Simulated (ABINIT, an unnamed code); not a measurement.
**SiO2 (Quartz): G0W0 on several meshes in ABINIT**

How does the mesh move the gap of SiO2 (Quartz)?

Program: ABINIT 10.8.3. Level of theory: LDA and many-body steps on it, plane waves. Results are calculated unless marked as measured.

Report form: the programs' logs are mostly left out.

## Step 1: The starting structure

Symmetry: P3_121, No. 152, trigonal system. The conventional cell has a = 4.916 Å, b = 4.916 Å, c = 5.409 Å, α = 90.00°, β = 90.00°, γ = 120.00°. Nearest to Si lie 4 O at 1.61 Å. Nearest to O lie 2 Si at 1.61 Å. Farther neighbours and most contacts between anions are not listed.

The cell and positions come from the Crystallography Open Database and are kept as given unless a step says otherwise.

## Step 2: Empty states on the mesh, 3×3×4 mesh, 731 bands

This step: ABINIT 10.8.3; DFT, LDA, plane waves, norm-conserving pseudopotentials.

The sums over transitions need many empty states on a uniform mesh; this step solves for them.

Contents of run.abi:

```
acell 3*1.0 Angstrom
rprim 
  4.915799999986 0.000000000003 0.000000000000
  -2.457899999996 4.257207679910 0.000000000000
  0.000000000000 0.000000000000 5.409100000000
ntypat 2
znucl 14 8
natom 9
typat 1 1 1 2 2 2 2 2 2
xred 
  0.530300000000 0.000000000000 0.333333333333
  0.000000000000 0.530300000000 0.666666666667
  0.469700000000 0.469700000000 -0.000000000000
  0.146200000000 0.414200000000 0.881000000000
  0.585800000000 0.732000000000 0.214333333333
  0.268000000000 0.853800000000 0.547666666667
  0.414200000000 0.146200000000 0.119000000000
  0.732000000000 0.585800000000 0.785666666667
  0.853800000000 0.268000000000 0.452333333333
pp_dirpath "pseudos"
pseudos "Si.upf, O.upf"
ecut 36
ngkpt 3 3 4
nshiftk 1
shiftk 0 0 0
kptopt 1
chksymbreak 0
iscf -2
irdden 1
istwfk *1
nband 731
nbdbuf 66
tolwfr 1e-09
nstep 60
prtvol 0
indata_prefix "in"
outdata_prefix "out"
tmpdata_prefix "tmp"
```

Command:

```bash
$ OMP_NUM_THREADS=1 mpirun -n 10 abinit run.abi > log
```

Elapsed: 12 min, on 10 MPI ranks of Arm Neoverse V1, shared host; peak memory 2.1 GiB; 1.9 h of CPU time.

This step gave:

```
gap                                                           : 5.801 eV
k of the valence top                                          : 0.3333, 0.3333, 0
k of the conduction bottom                                    : 0, 0, 0
least direct gap                                              : 6.126 eV
k points computed                                             : 10
lowest point of the top converged band, above the valence top : 174.4625 eV
```

On this mesh the gap is 5.801 eV.

The density comes from a self-consistent run that is not shown.

## Step 3: Screening, 3×3×4 mesh, 285 bands, screening to 176.9 eV

The RPA dielectric matrix is built and inverted for each q.

This step: RPA screening on LDA, plane waves, norm-conserving pseudopotentials.

Edit run.abi of step 2 so:

```diff
@@ -27,10 +27,11 @@
 chksymbreak 0
-iscf -2
-irdden 1
 istwfk *1
-nband 731
-nbdbuf 66
-tolwfr 1e-09
-nstep 60
-prtvol 0
+occopt 1
+irdwfk 1
+optdriver 3
+nband 285
+ecuteps 6.5
+inclvkb 2
+awtr 1
+symchi 1
 indata_prefix "in"
```

Command:

```bash
$ OMP_NUM_THREADS=1 mpirun -n 16 abinit run.abi > log
```

The job ended after 4.2 min (16 MPI ranks; peak memory 9.1 GiB; 67 min of CPU time).

This step gave:

```
ε∞ with local fields, on this mesh, along the program's q direction : 2.383
the same without local fields                                       : 2.603
plasma frequency                                                    : 24.18 eV
plane waves in the screening matrix                                 : 575
```

Local fields lower ε∞ by 8 %. On a Γ-centred mesh this coarse the value itself is usually too large, while a short band sum pulls it down.

## Step 4: 3×3×4

The self-energy is evaluated for the states that the input lists, and the levels follow from it, in one-shot runs by the linearised quasiparticle equation.

This step: G0W0 on LDA, plane waves, norm-conserving pseudopotentials.

Edit run.abi of step 3 so:

```diff
@@ -30,8 +30,17 @@
 irdwfk 1
-optdriver 3
+optdriver 4
 nband 285
+gwcalctyp 0
+ecutsigx 36
+symsigma 1
+nkptgw 2
+kptgw 
+  0.3333333333 0.3333333333 0.0000000000
+  0.0000000000 0.0000000000 0.0000000000
+bdgw 
+  22 26
+  23 27
 ecuteps 6.5
-inclvkb 2
-awtr 1
-symchi 1
+irdscr 1
+ppmodel 1
 indata_prefix "in"
```

Wall time 37 s (16 MPI ranks); peak memory 7.7 GiB.

Numbers from this step:

| Quantity | Value |
| --- | --- |
| G0W0 gap on the points computed | 8.847 eV |
| starting gap on the mesh | 5.801 eV |
| k of the valence top | 0.3333, 0.3333, 0 |
| k of the conduction bottom | 0, 0, 0 |
| Z at the valence top | 0.813 |
| Z at the conduction bottom | 0.867 |
| least direct G0W0 gap on the computed points | 9.219 eV |

The gap on the mesh goes from 5.80 eV to 8.85 eV, a correction of +3.05 eV.

## Step 5: Empty states on the mesh, 3×3×2 mesh, 313 bands

This step: DFT, LDA, plane waves, norm-conserving pseudopotentials.

Edit run.abi of step 4 so:

```diff
@@ -22,3 +22,3 @@
 ecut 36
-ngkpt 3 3 4
+ngkpt 3 3 2
 nshiftk 1
@@ -27,20 +27,10 @@
 chksymbreak 0
+iscf -2
+irdden 1
 istwfk *1
-occopt 1
-irdwfk 1
-optdriver 4
-nband 285
-gwcalctyp 0
-ecutsigx 36
-symsigma 1
-nkptgw 2
-kptgw 
-  0.3333333333 0.3333333333 0.0000000000
-  0.0000000000 0.0000000000 0.0000000000
-bdgw 
-  22 26
-  23 27
-ecuteps 6.5
-irdscr 1
-ppmodel 1
+nband 313
+nbdbuf 28
+tolwfr 1e-09
+nstep 60
+prtvol 0
 indata_prefix "in"
```

Command:

```bash
$ OMP_NUM_THREADS=2 mpirun -n 6 abinit run.abi > log
```

Run time: 1.8 min. Hardware: 6 MPI ranks; peak memory 0.74 GiB; 17 min of CPU time.

This step gave:

```
gap                                                           : 5.801 eV
k of the valence top                                          : 0.3333, 0.3333, 0
k of the conduction bottom                                    : 0, 0, 0
least direct gap                                              : 6.126 eV
k points computed                                             : 6
lowest point of the top converged band, above the valence top : 95.3721 eV
```

On this mesh the gap is 5.801 eV.

## Step 6: Screening, 3×3×2 mesh, 285 bands, screening to 176.9 eV

This step: RPA screening on LDA, plane waves, norm-conserving pseudopotentials.

Edit run.abi of step 5 so:

```diff
@@ -27,10 +27,11 @@
 chksymbreak 0
-iscf -2
-irdden 1
 istwfk *1
-nband 313
-nbdbuf 28
-tolwfr 1e-09
-nstep 60
-prtvol 0
+occopt 1
+irdwfk 1
+optdriver 3
+nband 285
+ecuteps 6.5
+inclvkb 2
+awtr 1
+symchi 1
 indata_prefix "in"
```

Command:

```bash
$ OMP_NUM_THREADS=1 mpirun -n 16 abinit run.abi > log
```

Elapsed: 87 s, on 16 MPI ranks; peak memory 6.3 GiB.

Numbers from this step:

```yaml
eps_infinity_with_local_fields_on_this_mesh_along_the_program_s_q_direction: 2.382
the_same_without_local_fields: 2.602
plasma_frequency: 24.18 eV
plane_waves_in_the_screening_matrix: 575
```

## Step 7: 3×3×2

This step: G0W0 on LDA, plane waves, norm-conserving pseudopotentials.

Edit run.abi of step 6 so:

```diff
@@ -30,8 +30,17 @@
 irdwfk 1
-optdriver 3
+optdriver 4
 nband 285
+gwcalctyp 0
+ecutsigx 36
+symsigma 1
+nkptgw 2
+kptgw 
+  0.3333333333 0.3333333333 0.0000000000
+  0.0000000000 0.0000000000 0.0000000000
+bdgw 
+  22 26
+  23 27
 ecuteps 6.5
-inclvkb 2
-awtr 1
-symchi 1
+irdscr 1
+ppmodel 1
 indata_prefix "in"
```

It took 24 s on 16 MPI ranks; peak memory 5.2 GiB.

This step gave:

* G0W0 gap on the points computed: 8.859 eV
* starting gap on the mesh: 5.801 eV
* k of the valence top: 0.3333, 0.3333, 0
* k of the conduction bottom: 0, 0, 0
* Z at the valence top: 0.813
* Z at the conduction bottom: 0.867
* least direct G0W0 gap on the computed points: 9.23 eV

Against G0W0 in ABINIT (3×3×4 mesh, 285 bands, screening to 176.9 eV, Godby-Needs plasmon pole), the gap moves by +0.012 eV.

## Step 8: Empty states on the mesh, 6×6×4 mesh, 313 bands

This step: DFT, LDA, plane waves, norm-conserving pseudopotentials.

Edit run.abi of step 7 so:

```diff
@@ -22,3 +22,3 @@
 ecut 36
-ngkpt 3 3 2
+ngkpt 6 6 4
 nshiftk 1
@@ -27,20 +27,10 @@
 chksymbreak 0
+iscf -2
+irdden 1
 istwfk *1
-occopt 1
-irdwfk 1
-optdriver 4
-nband 285
-gwcalctyp 0
-ecutsigx 36
-symsigma 1
-nkptgw 2
-kptgw 
-  0.3333333333 0.3333333333 0.0000000000
-  0.0000000000 0.0000000000 0.0000000000
-bdgw 
-  22 26
-  23 27
-ecuteps 6.5
-irdscr 1
-ppmodel 1
+nband 313
+nbdbuf 28
+tolwfr 1e-09
+nstep 60
+prtvol 0
 indata_prefix "in"
```

Elapsed: 5.4 min, on 16 MPI ranks; peak memory 2.1 GiB; 86 min of CPU time.

Numbers from this step:

* gap: 5.801 eV
* k of the valence top: 0.3333, 0.3333, 0
* k of the conduction bottom: 0, 0, 0
* least direct gap: 6.126 eV
* k points computed: 24
* lowest point of the top converged band, above the valence top: 95.0975 eV

On this mesh the gap is 5.801 eV.

## Step 9: Screening, 6×6×4 mesh, 285 bands, screening to 176.9 eV

This step: RPA screening on LDA, plane waves, norm-conserving pseudopotentials.

Edit run.abi of step 8 so:

```diff
@@ -27,10 +27,11 @@
 chksymbreak 0
-iscf -2
-irdden 1
 istwfk *1
-nband 313
-nbdbuf 28
-tolwfr 1e-09
-nstep 60
-prtvol 0
+occopt 1
+irdwfk 1
+optdriver 3
+nband 285
+ecuteps 6.5
+inclvkb 2
+awtr 1
+symchi 1
 indata_prefix "in"
```

It took 36 min on 16 MPI ranks; peak memory 19 GiB.

This step gave:

- ε∞ with local fields, on this mesh, along the program's q direction: 2.384
- the same without local fields: 2.604
- plasma frequency: 24.18 eV
- plane waves in the screening matrix: 575

## Step 10: 6×6×4

This step: G0W0 on LDA, plane waves, norm-conserving pseudopotentials.

Edit run.abi of step 9 so:

```diff
@@ -30,8 +30,17 @@
 irdwfk 1
-optdriver 3
+optdriver 4
 nband 285
+gwcalctyp 0
+ecutsigx 36
+symsigma 1
+nkptgw 2
+kptgw 
+  0.3333333333 0.3333333333 0.0000000000
+  0.0000000000 0.0000000000 0.0000000000
+bdgw 
+  22 26
+  23 27
 ecuteps 6.5
-inclvkb 2
-awtr 1
-symchi 1
+irdscr 1
+ppmodel 1
 indata_prefix "in"
```

Run time: 91 s. Hardware: 16 MPI ranks; peak memory 17 GiB.

Numbers from this step:

| Property | Result |
| --- | --- |
| G0W0 gap on the points computed | 8.903 eV |
| starting gap on the mesh | 5.801 eV |
| k of the valence top | 0.3333, 0.3333, 0 |
| k of the conduction bottom | 0, 0, 0 |
| least direct G0W0 gap on the computed points | 9.275 eV |

Against G0W0 in ABINIT (3×3×4 mesh, 285 bands, screening to 176.9 eV, Godby-Needs plasmon pole), the gap moves by +0.056 eV.

## Step 11: The runs together

Times are wall times on 16 MPI ranks of Arm Neoverse V1, shared host. The host was busy with other work, so they are no guide to cost. A run's time includes the screening step that it read.

```
  run   mesh  bands  screening cutoff (eV)  DFT gap (eV)  gap on the mesh (eV)  direct (eV)  ε∞ used     time
3×3×4  3×3×4    285                  176.9         5.801                 8.847        9.219     2.38  4.8 min
3×3×2  3×3×2    285                  176.9         5.801                 8.859        9.230     2.38  1.8 min
6×6×4  6×6×4    285                  176.9         5.801                 8.903        9.275     2.38   38 min
```

## Step 12: Outcome

| Quantity | Value |
| --- | --- |
| 3×3×4 | 8.847 eV |
| 3×3×2 | 8.859 eV |
| 6×6×4 | 8.903 eV |
| known limits | not at the basis limit; coarse k mesh |

**Reading.** 3×3×2: +0.012 eV against 3×3×4. 6×6×4: +0.056 eV against 3×3×4. Bands and cutoff are finite, so the gap is not at the basis limit. The miss can reach some tenths of an eV and take either sign; the mesh is an error of its own. In the G0W0 runs levels were corrected at 2 k points alone, so a gap called «on the mesh» is the least over those, and an edge elsewhere would be missed. The 3×3×4 mesh is coarse for this cell, which bears on the long-range parts of exchange and screening.

[Paths, hosts, dates, memory and timing lines, banners, echoed tables and standing remarks are left out of the program output.]

[Logs are printed without paths, hosts, clocks, repeated set-up lines and the standing remarks that a program may print on its own settings, such as how far it seeks lower states.]

[Runs of the session that timed out or met a known fault of the program may be left out.]

[Hosts, paths, dates, database ids (printed as entryN), source tags and the programs' standing remarks are cut or masked in the printed files.]

[G0W0 gaps are taken among the corrected bands and points alone; a level outside them can change the order at an edge.]

[Where the unnamed code stands beside ABINIT at settings called matched, ABINIT's density can come from a denser mesh and the files from another edition; pairs whose starting gaps differed by over 0.03 eV were left out, so agreement reads better than it is.]
